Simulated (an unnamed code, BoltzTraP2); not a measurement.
# Carriers in SnS

How do electrons and holes move in SnS? Find the band edges, their curvature and the transport coefficients against doping.

Main program and level: unnamed code; DFT PBEsol, scalar-relativistic, plane waves, PAW.

Experimental background.

“Linear dichroism of the optical properties of SnS and SnSe van der Waals crystals” (2024, arxiv:2409.17412) reports for SnS, orthorhombic (GeS-type, Pnma), by optical absorption (exfoliated Bridgman single crystal, 300 K): band gap (fundamental indirect gap at room temperature) 1.09 eV [room-temperature indirect absorption onset from Tauc extrapolation; 1.16 eV at 20 K].

### 1. The starting structure

It takes space group Pnma (No. 62, orthorhombic). Conventional cell: a = 11.200 Å, b = 3.987 Å, c = 4.334 Å, α = 90.00°, β = 90.00°, γ = 90.00°. Nearest to Sn lie 3 S at 2.63 to 2.67 Å. S has 3 Sn at 2.63 to 2.67 Å nearest. Farther neighbours and most contacts between anions are not listed.

Coordinates:

```cif
data_structure
_symmetry_space_group_name_H-M 'P 1'
_symmetry_Int_Tables_number 1
_cell_length_a 11.2000
_cell_length_b 3.9870
_cell_length_c 4.3340
_cell_angle_alpha 90.000
_cell_angle_beta 90.000
_cell_angle_gamma 90.000
_cell_volume 193.53
loop_
_atom_site_label
_atom_site_type_symbol
_atom_site_fract_x
_atom_site_fract_y
_atom_site_fract_z
_atom_site_occupancy
Sn1 Sn 0.11940 0.25000 0.11980 1
Sn2 Sn 0.38060 0.75000 0.61980 1
Sn3 Sn 0.61940 0.25000 0.38020 1
Sn4 Sn 0.88060 0.75000 0.88020 1
S5 S 0.85080 0.25000 0.47930 1
S6 S 0.64920 0.75000 0.97930 1
S7 S 0.35080 0.25000 0.02070 1
S8 S 0.14920 0.75000 0.52070 1
```

### 2. A first look on a coarse mesh

A cheap first run: it tells metal from semiconductor and sets the mesh and the occupations of what follows.

input.yaml

```yaml
crystal:
  lattice:
    - [11.2, 0.0, 0.0]
    - [0.0, 3.987, 0.0]
    - [0.0, 0.0, 4.334]
  atoms:
    - { symbol: Sn, position: [0.1194, 0.25, 0.1198] }
    - { symbol: Sn, position: [0.3806, 0.75, 0.6198] }
    - { symbol: Sn, position: [0.6194, 0.25, 0.3802] }
    - { symbol: Sn, position: [0.8806, 0.75, 0.8802] }
    - { symbol: S, position: [0.8508, 0.25, 0.4793] }
    - { symbol: S, position: [0.6492, 0.75, 0.9793] }
    - { symbol: S, position: [0.3508, 0.25, 0.0207] }
    - { symbol: S, position: [0.1492, 0.75, 0.5207] }
kpoints:
  mp_grid: { grid: [2, 4, 4] }
hamiltonian:
  xc: pbesol
scf:
  occupations: { method: gaussian, width: 0.05 }
output:
  forces: true
  stress: true
  eigenvalues: true
```

The run is started by

```
$ dft run input.yaml --threads 4 --pin off --max-ram 9216MiB --backend cpu --events-out ev --progress --plain --runs-dir out
```

Numbers of over 12 decimals in the logs are rounded to 6 here.

Log:

```text
Engine: dft, aarch64-unknown-linux-gnu
Pseudopotentials: kind: paw
Pseudopotential: Sn, paw, valence charge 14, recommended cutoff 420 eV (normal), Sn.paw
Pseudopotential: S, paw, valence charge 6, recommended cutoff 420 eV (normal), S.paw
Functional definition: PBEsol
  exchange = pbesol_x
  correlation = pbesol_c
Crystal: 8 atoms, lattice volume = 193.532 Å³
Basis set: ecut = 420 eV, 3783 PW (Γ), exchange–correlation on 150×54×60 points (8 copies of the dense FFT grid, shifted against one another)
Bands: 48, of which v1, the nominal top of the filled ones, is band 40 counted from 1 (39 counted from 0)
Symmetry: 8 space group operations
Space group: Pnma (ITA 62), of the structure as read, at distance tolerance 5.8e-5 Å
k-points: 18 of 32
Non-local potential: Sn, projectors of the file, l = 0: 2, l = 1: 2, l = 2: 2, l = 3: 2
Non-local potential: S, projectors of the file, l = 0: 2, l = 1: 2, l = 2: 2
PAW form: soft (Blöchl's): semilocal exchange-correlation on the pseudo side does not see the compensation charge
PAW frozen core: Sn, regenerated for the run's functional, and the local potential with it (the file was generated under x = pbe(κ = 0.804, μ = 0.219515), c = pbe(β = 0.066725))
PAW frozen core: S, regenerated for the run's functional, and the local potential with it (the file was generated under x = pbe(κ = 0.804, μ = 0.219515), c = pbe(β = 0.066725))
PAW one-centre angular grid: Sn, 590 points (default); XC on 64 Gauss nodes
PAW one-centre angular grid: S, 110 points (default); XC on 64 Gauss nodes
Initial density: superposition of atomic densities (neutral atoms: chi_scale 0, normalization atom), corrected by the library's trained network
Initial wavefunctions: pseudopotential atomic-orbital guess
Functional: x = pbesol(κ = 0.804, μ = 0.123457), c = pbesol(β = 0.046)
SCF iter   1: F=—  HF=-27342.606546 eV  |F-HF|=—  |Δ(HF+E_count)|=         —  Δρ=5.65e-3  dr2=1.16e-1  ethr=1.77e-3  ⟨swp⟩=7.3  Hψ=3606  notcnv=0  defer=1
preconditioner: auto → Resta (q_TF=auto, 2.355 Å⁻¹)  ε∞=3.2  [insulator: Δε(μ)=0.878 eV  Ē_g=16.132 eV  σ=0.050 eV  W_gap=1.00  n_scr=48 (ndim 8)  ℏωp=23.9 eV  f_vac=0.000  D(μ)=0.00/eV (n_scr^D=0)  ε∞_Penn≈3.2]
SCF iter   2: F=—  HF=-27342.572829 eV  |F-HF|=—  |Δ(HF+E_count)|=   3.37e-2  Δρ=1.62e-3  dr2=5.20e-3  ethr=1.45e-4  ⟨swp⟩=2.1  Hψ=1290  notcnv=0  defer=51
SCF iter   3: F=—  HF=-27342.571566 eV  |F-HF|=—  |Δ(HF+E_count)|=   1.26e-3  Δρ=6.02e-4  dr2=6.29e-4  ethr=6.50e-6  ⟨swp⟩=2.1  Hψ=1417  notcnv=0  defer=33
automatic band count: iteration 3 solves 47 bands in place of 48: the levels show a gap, and the empty bands left out lie too high to hold charge; the band table lists the bands solved (type scf.n_extra_bands for more)
SCF iter   4: F=—  HF=-27342.571587 eV  |F-HF|=—  |Δ(HF+E_count)|=   2.04e-5  Δρ=1.92e-4  dr2=7.16e-5  ethr=7.86e-7  ⟨swp⟩=1.3  Hψ=913  notcnv=0  defer=33
SCF iter   5: F=—  HF=-27342.571540 eV  |F-HF|=—  |Δ(HF+E_count)|=   4.67e-5  Δρ=2.90e-5  dr2=1.52e-6  ethr=8.95e-8  ⟨swp⟩=2.4  Hψ=1142  notcnv=0  defer=33
SCF iter   6: F=—  HF=-27342.571541 eV  |F-HF|=—  |Δ(HF+E_count)|=   9.68e-7  Δρ=6.77e-6  dr2=1.12e-7  ethr=1.25e-10  ⟨swp⟩=10.6  Hψ=4340  notcnv=0
SCF iter   7: F=-27342.571541 eV  HF=-27342.571541 eV  |F-HF|=2.47e-9  |Δ(HF+E_count)|=   1.62e-8  Δρ=1.93e-6  dr2=7.27e-9  ethr=1.25e-10  ⟨swp⟩=5.0  Hψ=2854  notcnv=0
SCF 1 converged in 7 iterations: F = -27342.571541 eV  dr2 = 7.27e-9
  greatest PAW one-centre occupation: 0.992 electrons in one spin orbital (limit 2), on the Sn atom at site 3 (counted from 0), in its partial waves of l = 2
SCF converged after 7 iterations
Free energy (F): -27342.571541 eV
Harris-Foulkes:  -27342.571541 eV  (|F-HF|=2.47e-9)
Internal energy: -27342.571541 eV  (E = F + TS)
E sigma→0 (E₀):  -27342.571541 eV
Fermi energy:    8.555567 eV
--- Per-component energies (eV) ---
  E_band       = -411.493715
  E_kinetic    = 1168.039368
  E_local      = -4305.213429  (includes V_loc(G=0)·N_el)
  E_nonlocal   = -8.282588
  E_hartree    = 2447.043715
  E_xc         = -1903.139968
  E_vxc        = -738.103463  (∫ρ·V_xc dr)
  E_paw        = -18586.935148  (= ΣΔE_a)
  E_vpaw       = -1422.022910  (= ΣTr[D̂ρ^β])
  E_aug_tail   = 0.000005  (compensation charges beyond the density's cutoff)
  E_ewald      = -6155.470652
  E_core_change = 1.387156  (= ΣΔE_core)
  E_smearing   = -0.000000  (= −TS)
  E_closure    = 0.000000  (closes the sum)
  Σ components = -27342.571541   (vs F -27342.571541, Δ=0.00e0)
--- Forces (eV/Å), atoms counted from 1 ---
  atom   1  Sn     0.00099878     0.00000000    -0.00981273
  atom   2  Sn    -0.00099878     0.00000000    -0.00981273
  atom   3  Sn     0.00099878     0.00000000     0.00981273
  atom   4  Sn    -0.00099878     0.00000000     0.00981273
  atom   5  S      0.07246456     0.00000000    -0.01268256
  atom   6  S     -0.07246456     0.00000000    -0.01268256
  atom   7  S      0.07246456     0.00000000     0.01268256
  atom   8  S     -0.07246456     0.00000000     0.01268256
  max |Σ_I F_I| component: 6.94e-18 eV/Å
--- Stress (GPa, compression-positive) ---
       -0.350751       0.000000       0.000000
        0.000000      -0.749522       0.000000
        0.000000       0.000000      -1.266681
  P = ⅓ Tr σ = -0.7890 GPa (-7.890 kbar)
--- Band table (eV; the first three rows and the last of 18) ---
  k-point 0: bands = [... 36 lower, 6.2574, 6.9514, 7.3610, 7.6204, 9.0214, 10.9869, 11.0308, 11.1349, ... 3 higher]
  k-point 1: bands = [... 36 lower, 6.7925, 6.9982, 7.5786, 7.8714, 9.4851, 9.5780, 10.5748, 10.7132, ... 3 higher]
  k-point 2: bands = [... 36 lower, 7.1548, 7.1548, 8.0414, 8.0414, 9.5922, 9.5922, 10.0916, 10.0916, ... 3 higher]
  k-point 17: bands = [... 36 lower, 6.4928, 6.4928, 6.4928, 6.4928, 10.7319, 10.7319, 10.7319, 10.7319, ... 3 higher]
```

Run time: 6.2 s. Hardware: 4 threads of Arm Neoverse N1, shared host; peak memory 0.58 GiB.

A gap read on the k-mesh alone can miss the band edges.

This step gave:

* free energy: -27342.5715 eV
* pressure: -0.7890 GPa
* energy per atom: -3417.8214 eV
* volume per atom: 24.19 Å³
* VBM k: -0.5, 0, -0.5
* CBM k: 0, 0, 0
* gap on the ground-state mesh: 0.9335 eV
* direct gap on the ground-state mesh: 1.351 eV

Force by atom:

```csv
atom,x (eV/Å),y (eV/Å),z (eV/Å),size
Sn1,0.0010,0.0000,-0.0098,0.0099
Sn2,-0.0010,0.0000,-0.0098,0.0099
Sn3,0.0010,0.0000,0.0098,0.0099
Sn4,-0.0010,0.0000,0.0098,0.0099
S5,0.0725,0.0000,-0.0127,0.0736
S6,-0.0725,0.0000,-0.0127,0.0736
S7,0.0725,0.0000,0.0127,0.0736
S8,-0.0725,0.0000,0.0127,0.0736
```

The cell starts near rest (-0.8 GPa), and the mesh shows a gap of 0.93 eV.

### 3. The cell as tabulated

The cell keeps its given size, so that the results do not carry the functional's error in volume. The ions relax in it.

input.yaml, the sections that differ from step 2:

```yaml
kpoints:
  mp_grid: { grid: [4, 8, 6] }
scf:
  occupations: { method: gaussian, width: 0.02 }
output:
  forces: true
  stress: true
  eigenvalues: true
  populations: true
  write_density: true
  write_potential: true
  elf: true
  volumetric_format: npy
relax:
  adjacent_minimum: "off"
  f_tol: 0.001
  max_steps: 60
# crystal, hamiltonian: as in step 2
```

Log:

```text
Warning: output.stress: scf.convergence.dr2_threshold = 1e-9 eV (the default of a walk held to its f_tol) is looser than the 8e-10 eV advised for a printed stress (1e-10 eV for each atom of the cell: 8). What an SCF threshold leaves in a stress goes as its square root, and in the free energy as the threshold itself, and one threshold admits the most on a small cell: [figures from the program's tests cut] Every solve  [...]
[...]
Crystal: 8 atoms, lattice volume = 193.532 Å³
Basis set: ecut = 420 eV, 3783 PW (Γ), exchange–correlation on 150×54×60 points (8 copies of the dense FFT grid, shifted against one another)
Bands: 48, of which v1, the nominal top of the filled ones, is band 40 counted from 1 (39 counted from 0)
Symmetry: 8 space group operations
[...]
k-points: 60 of 192
[...]
SCF iter   1: F=—  HF=-27342.593238 eV  |F-HF|=—  |Δ(HF+E_count)|=         —  Δρ=5.62e-3  dr2=1.16e-1  ethr=1.77e-3  ⟨swp⟩=7.5  Hψ=12107  notcnv=0  defer=2
[...]
SCF iter   6: F=-27342.558017 eV  HF=-27342.558017 eV  |F-HF|=2.02e-8  |Δ(HF+E_count)|=   8.49e-7  Δρ=5.76e-6  dr2=6.12e-8  ethr=1.25e-10  ⟨swp⟩=15.4  Hψ=23726  notcnv=0
SCF 1 converged in 6 iterations: F = -27342.558017 eV  dr2 = 6.12e-8
[...]
relax step   1: F+E_penalty+E_count = -27342.55801741 eV  Δ(F+E_penalty+E_count) = +0.000e0 eV  max|allowed force component| = 6.258e-2 eV/Å  Δτ_max = 0.0000 Å  (6 SCF iters, dr2 threshold 1.00e-7 eV, accepted)
[...]
iter 1 solved again at ethr=5.17e-6 eV; its pass at ethr=3.10e-3 eV (dr2=4.13e-3 eV) is discarded
[...]
SCF iter   5: F=-27342.559338 eV  HF=-27342.559338 eV  |F-HF|=7.21e-8  |Δ(HF+E_count)|=   2.68e-7  Δρ=7.59e-6  dr2=1.56e-7  ethr=3.06e-10  ⟨swp⟩=17.1  Hψ=24273  notcnv=0
SCF 2 converged in 5 iterations: F = -27342.559338 eV  dr2 = 1.56e-7
relax step   2: F+E_penalty+E_count = -27342.55933800 eV  Δ(F+E_penalty+E_count) = -1.321e-3 eV  max|allowed force component| = 1.790e-2 eV/Å  Δτ_max = 0.0445 Å  (5 SCF iters, dr2 threshold 2.45e-7 eV, accepted)
SCF iter   1: F=—  HF=-27342.560478 eV  |F-HF|=—  |Δ(HF+E_count)|=         —  Δρ=1.41e-3  dr2=2.44e-3  ethr=3.90e-5  ⟨swp⟩=6.2  Hψ=8718  notcnv=0  defer=176
[...]
SCF iter   6: F=-27342.560152 eV  HF=-27342.560152 eV  |F-HF|=3.17e-10  |Δ(HF+E_count)|=   6.90e-9  Δρ=1.75e-6  dr2=6.39e-9  ethr=2.50e-11  ⟨swp⟩=15.7  Hψ=19884  notcnv=0
SCF 3 converged in 6 iterations: F = -27342.560152 eV  dr2 = 6.39e-9
[...]
relax step   3: F+E_penalty+E_count = -27342.56015189 eV  Δ(F+E_penalty+E_count) = -8.139e-4 eV  max|allowed force component| = 1.846e-2 eV/Å  Δτ_max = 0.0320 Å  (6 SCF iters, dr2 threshold 2.00e-8 eV, accepted)
[...]
relax step   4: F+E_penalty+E_count = -27342.56053155 eV  Δ(F+E_penalty+E_count) = -3.797e-4 eV  max|allowed force component| = 2.686e-3 eV/Å  Δτ_max = 0.0103 Å  (5 SCF iters, dr2 threshold 2.79e-8 eV, accepted)
[...]
relax step   5: F+E_penalty+E_count = -27342.56053597 eV  Δ(F+E_penalty+E_count) = -4.416e-6 eV  max|allowed force component| = 2.719e-3 eV/Å  Δτ_max = 0.0034 Å  (5 SCF iters, accepted)
SCF iter   1: F=—  HF=-27342.560547 eV  |F-HF|=—  |Δ(HF+E_count)|=         —  Δρ=3.67e-5  dr2=1.55e-6  ethr=1.72e-8  ⟨swp⟩=3.0  Hψ=7487  notcnv=0  defer=169
[...]
SCF iter   5: F=-27342.560541 eV  HF=-27342.560541 eV  |F-HF|=1.82e-11  |Δ(HF+E_count)|=  1.56e-10  Δρ=2.10e-7  dr2=8.84e-11  ethr=1.25e-12  ⟨swp⟩=10.9  Hψ=16101  notcnv=0
SCF 6 converged in 5 iterations: F = -27342.560541 eV  dr2 = 8.84e-11
relax step   6: F+E_penalty+E_count = -27342.56054109 eV  Δ(F+E_penalty+E_count) = -5.122e-6 eV  max|allowed force component| = 1.126e-4 eV/Å  Δτ_max = 0.0011 Å  (5 SCF iters, accepted)
SCF converged after 5 iterations
Free energy (F): -27342.560541 eV
[...]
Internal energy: -27342.560541 eV  (E = F + TS)
E sigma→0 (E₀):  -27342.560541 eV
Fermi energy:    8.553535 eV
[...]
--- Forces (eV/Å), atoms counted from 1 ---
  atom   1  Sn     0.00011262     0.00000000    -0.00007270
  atom   2  Sn    -0.00011262     0.00000000    -0.00007270
  atom   3  Sn     0.00011262     0.00000000     0.00007270
  atom   4  Sn    -0.00011262     0.00000000     0.00007270
  atom   5  S      0.00000927     0.00000000     0.00007685
  atom   6  S     -0.00000927     0.00000000     0.00007685
  atom   7  S      0.00000927     0.00000000    -0.00007685
  atom   8  S     -0.00000927     0.00000000    -0.00007685
  max |Σ_I F_I| component: 4.34e-19 eV/Å
--- Stress (GPa, compression-positive) ---
       -1.069007       0.000000       0.000000
        0.000000      -1.014283       0.000000
        0.000000       0.000000      -1.149690
  P = ⅓ Tr σ = -1.0777 GPa (-10.777 kbar)
--- Band table (eV; the first three rows and the last of 60) ---
  k-point 0: bands = [... 36 lower, 6.2657, 6.9483, 7.3417, 7.5686, 9.0232, 11.0374, 11.0725, 11.1375, ... 4 higher]
  k-point 1: bands = [... 36 lower, 6.3721, 7.0394, 7.4703, 7.5833, 9.1674, 10.1980, 11.1318, 11.1979, ... 4 higher]
  k-point 2: bands = [... 36 lower, 6.7733, 7.5477, 7.6271, 8.0624, 9.2443, 9.8459, 9.9595, 10.3391, ... 4 higher]
  k-point 59: bands = [... 36 lower, 6.4819, 6.4819, 6.4819, 6.4819, 10.7375, 10.7375, 10.7375, 10.7375, ... 4 higher]
--- Relaxed structure (6 steps of the walk, 6 accepted, 0 SCFs on fresh bases) ---
  F+E_penalty+E_count = -27342.56054109 eV   max|allowed force component| = 1.126e-4 eV/Å
  atoms:
    - { symbol: Sn, position: [0.119365, 0.25, 0.121418] }
    - { symbol: Sn, position: [0.380635, 0.75, 0.621418] }
    - { symbol: Sn, position: [0.619365, 0.25, 0.378582] }
    - { symbol: Sn, position: [0.880635, 0.75, 0.878582] }
    - { symbol: S, position: [0.852087, 0.25, 0.475339] }
    - { symbol: S, position: [0.647913, 0.75, 0.975339] }
    - { symbol: S, position: [0.352087, 0.25, 0.024661] }
    - { symbol: S, position: [0.147913, 0.75, 0.524661] }
--- Löwdin populations: 8 sites ---
  site symbol       q [e]
     0     Sn     13.5838
     1     Sn     13.5838
     2     Sn     13.5838
     3     Sn     13.5838
     4      S      6.3409
     5      S      6.3409
     6      S      6.3409
     7      S      6.3409
  spilling = 0.003769 (of n_electrons = 80.000000)
```

Elapsed: 1.7 min, on 4 threads; peak memory 0.8 GiB; 6.7 min of CPU time.

The steps of the relaxation:

```csv
step,energy less that of the first step (eV),largest force component (eV/Å)
1,0.0000,0.0626
2,-0.0013,0.0179
3,-0.0021,0.0185
4,-0.0025,0.0027
5,-0.0025,0.0027
6,-0.0025,0.0001
```

The run keeps the 8 symmetry operations that it works with, so distortions that break them were not tested.

The atoms that moved most (Å):

```csv
atom,dx,dy,dz,length
S7,0.014,0.000,0.017,0.022
S6,-0.014,0.000,-0.017,0.022
S8,-0.014,0.000,0.017,0.022
S5,0.014,0.000,-0.017,0.022
Sn2,0.000,0.000,0.007,0.007
Sn4,0.000,0.000,-0.007,0.007
Sn1,0.000,0.000,0.007,0.007
Sn3,0.000,0.000,-0.007,0.007
```

Final coordinates:

```cif
data_structure
_symmetry_space_group_name_H-M 'P 1'
_symmetry_Int_Tables_number 1
_cell_length_a 11.2000
_cell_length_b 3.9870
_cell_length_c 4.3340
_cell_angle_alpha 90.000
_cell_angle_beta 90.000
_cell_angle_gamma 90.000
_cell_volume 193.53
loop_
_atom_site_label
_atom_site_type_symbol
_atom_site_fract_x
_atom_site_fract_y
_atom_site_fract_z
_atom_site_occupancy
Sn1 Sn 0.11936 0.25000 0.12142 1
Sn2 Sn 0.38064 0.75000 0.62142 1
Sn3 Sn 0.61936 0.25000 0.37858 1
Sn4 Sn 0.88064 0.75000 0.87858 1
S5 S 0.85209 0.25000 0.47534 1
S6 S 0.64791 0.75000 0.97534 1
S7 S 0.35209 0.25000 0.02466 1
S8 S 0.14791 0.75000 0.52466 1
```

This step gave:

| Property | Result |
| --- | --- |
| free energy | -27342.5605 eV |
| pressure | -1.078 GPa |
| energy per atom | -3417.8201 eV |
| CBM k | 0, 0.375, 0 |
| gap on the ground-state mesh | 0.9084 eV |
| direct gap on the ground-state mesh | 1.182 eV |

ELF in the ac plane at fractional y = 0.250, with atoms of Sn and S within 0.2 Å of it. It is the smooth field of the valence electrons, not physical close to the nuclei.

Ten even steps from '_' (0.00) to '@' (0.88), each cell a mean:
```
++++====------==%%@@##==**@@%%==______________________________..
::++++====--::::**%%@@%%@@%%**::__________________..::::::..____
__::----::......--**##%%##++::____..........____::==****++--..__
________________..::--==--::..__..==++==--::..::++##%%@@%%##==..
____________________......____..==**++====--::--##@@%%##%%@@##--
..____________________________::++++==::::----==%%@@++__==@@@@++
......::......________..______--++==::____..::==%%@@++..++@@@@++
..::------::......--==++==::..::====..____..::--##@@%%##@@@@%%--
::----::::::::::--**%%@@%%##--..--==--....::::::++%%@@@@@@%%++::
====::____..::--**@@@@@@@@@@##::::--------::::..::==**##**==::..
++==..____..::--%%@@##==##@@@@==....::::::::..____..::::::....::
++++--..__::--==%%@@==__--@@@@++..__........__________________::
```
Columns run along a (11.2 Å), rows up along c (4.3 Å). Atoms in or near the plane, at fractional coordinates: Sn at (0.12, 0.12), Sn at (0.62, 0.38), S at (0.85, 0.48), S at (0.35, 0.02).

Electrostatic potential energy in the ac plane at fractional y = 0.250, with atoms of Sn and S within 0.2 Å of it. With pseudopotentials it is smooth inside the atoms' cores, unlike the true potential.

Values in eV, 7 rows by 16 columns, each cell a mean:
```
  8  -3  -4   6   2 -22 -13   9  12  12  12  12  12  11  11  11
 12  10  10  11  11   7   8  11  12  11  10  12  11   9   9  12
 12  12  12  12  12  11  11  11   9   0  -1   8   4 -17  -9  10
 11   9   9  11  12  12  11  11   2   3   5  -1  -6 -24 -22   8
  7  -4  -5   6  11  10  11  11  -1  10  13  -3   3 -17  -9  10
  0   7  10  -3   5 -12  -4  10   6  -5  -5   4  10   9  10  11
  0   7  10  -2  -6 -24 -22   8  11   8   8  10  12  12  12  11
```
Columns run along a (11.2 Å; values clipped at the 3rd and 97th percentile), rows up along c (4.3 Å). Atoms in or near the plane, at fractional coordinates: Sn at (0.12, 0.12), Sn at (0.62, 0.38), S at (0.85, 0.48), S at (0.35, 0.02).

Valence density in the ac plane at fractional y = 0.250, with atoms of Sn and S within 0.2 Å of it. It is the smooth field of the valence electrons, not physical close to the nuclei.

Values in units of 1e0 e/Å³, 7 rows by 16 columns, each cell a mean:
```
0.2 0.6 0.7 0.2 0.5 0.9 0.8 0.2 0.0 0.0 0.1 0.0 0.0 0.1 0.1 0.1
0.1 0.1 0.1 0.1 0.2 0.4 0.3 0.1 0.0 0.1 0.1 0.1 0.1 0.3 0.2 0.1
0.0 0.0 0.0 0.0 0.0 0.1 0.1 0.1 0.1 0.4 0.5 0.2 0.4 0.9 0.7 0.2
0.1 0.1 0.1 0.1 0.0 0.0 0.1 0.1 0.4 4.1 4.8 0.6 0.8 0.6 0.9 0.3
0.2 0.6 0.7 0.2 0.1 0.2 0.2 0.1 0.5 6.5 7.7 0.7 0.5 0.9 0.8 0.2
0.5 5.5 6.5 0.6 0.4 0.8 0.7 0.2 0.2 1.1 1.2 0.2 0.1 0.3 0.2 0.1
0.5 5.4 6.3 0.7 0.8 0.6 0.9 0.3 0.1 0.1 0.1 0.1 0.0 0.1 0.1 0.1
```
Columns run along a (11.2 Å), rows up along c (4.3 Å). Atoms in or near the plane, at fractional coordinates: Sn at (0.12, 0.12), Sn at (0.62, 0.38), S at (0.85, 0.48), S at (0.35, 0.02).

(Part 1 of 4 ends here.)

[Launcher and loader lines and one remark on files are left out of these logs.]

[Logs are printed without paths, hosts, clocks, repeated set-up lines and the standing remarks that a program may print on its own settings, such as how far it seeks lower states.]

[Hosts, paths, dates, database ids (printed as entryN), source tags and the programs' standing remarks are cut or masked in the printed files.]
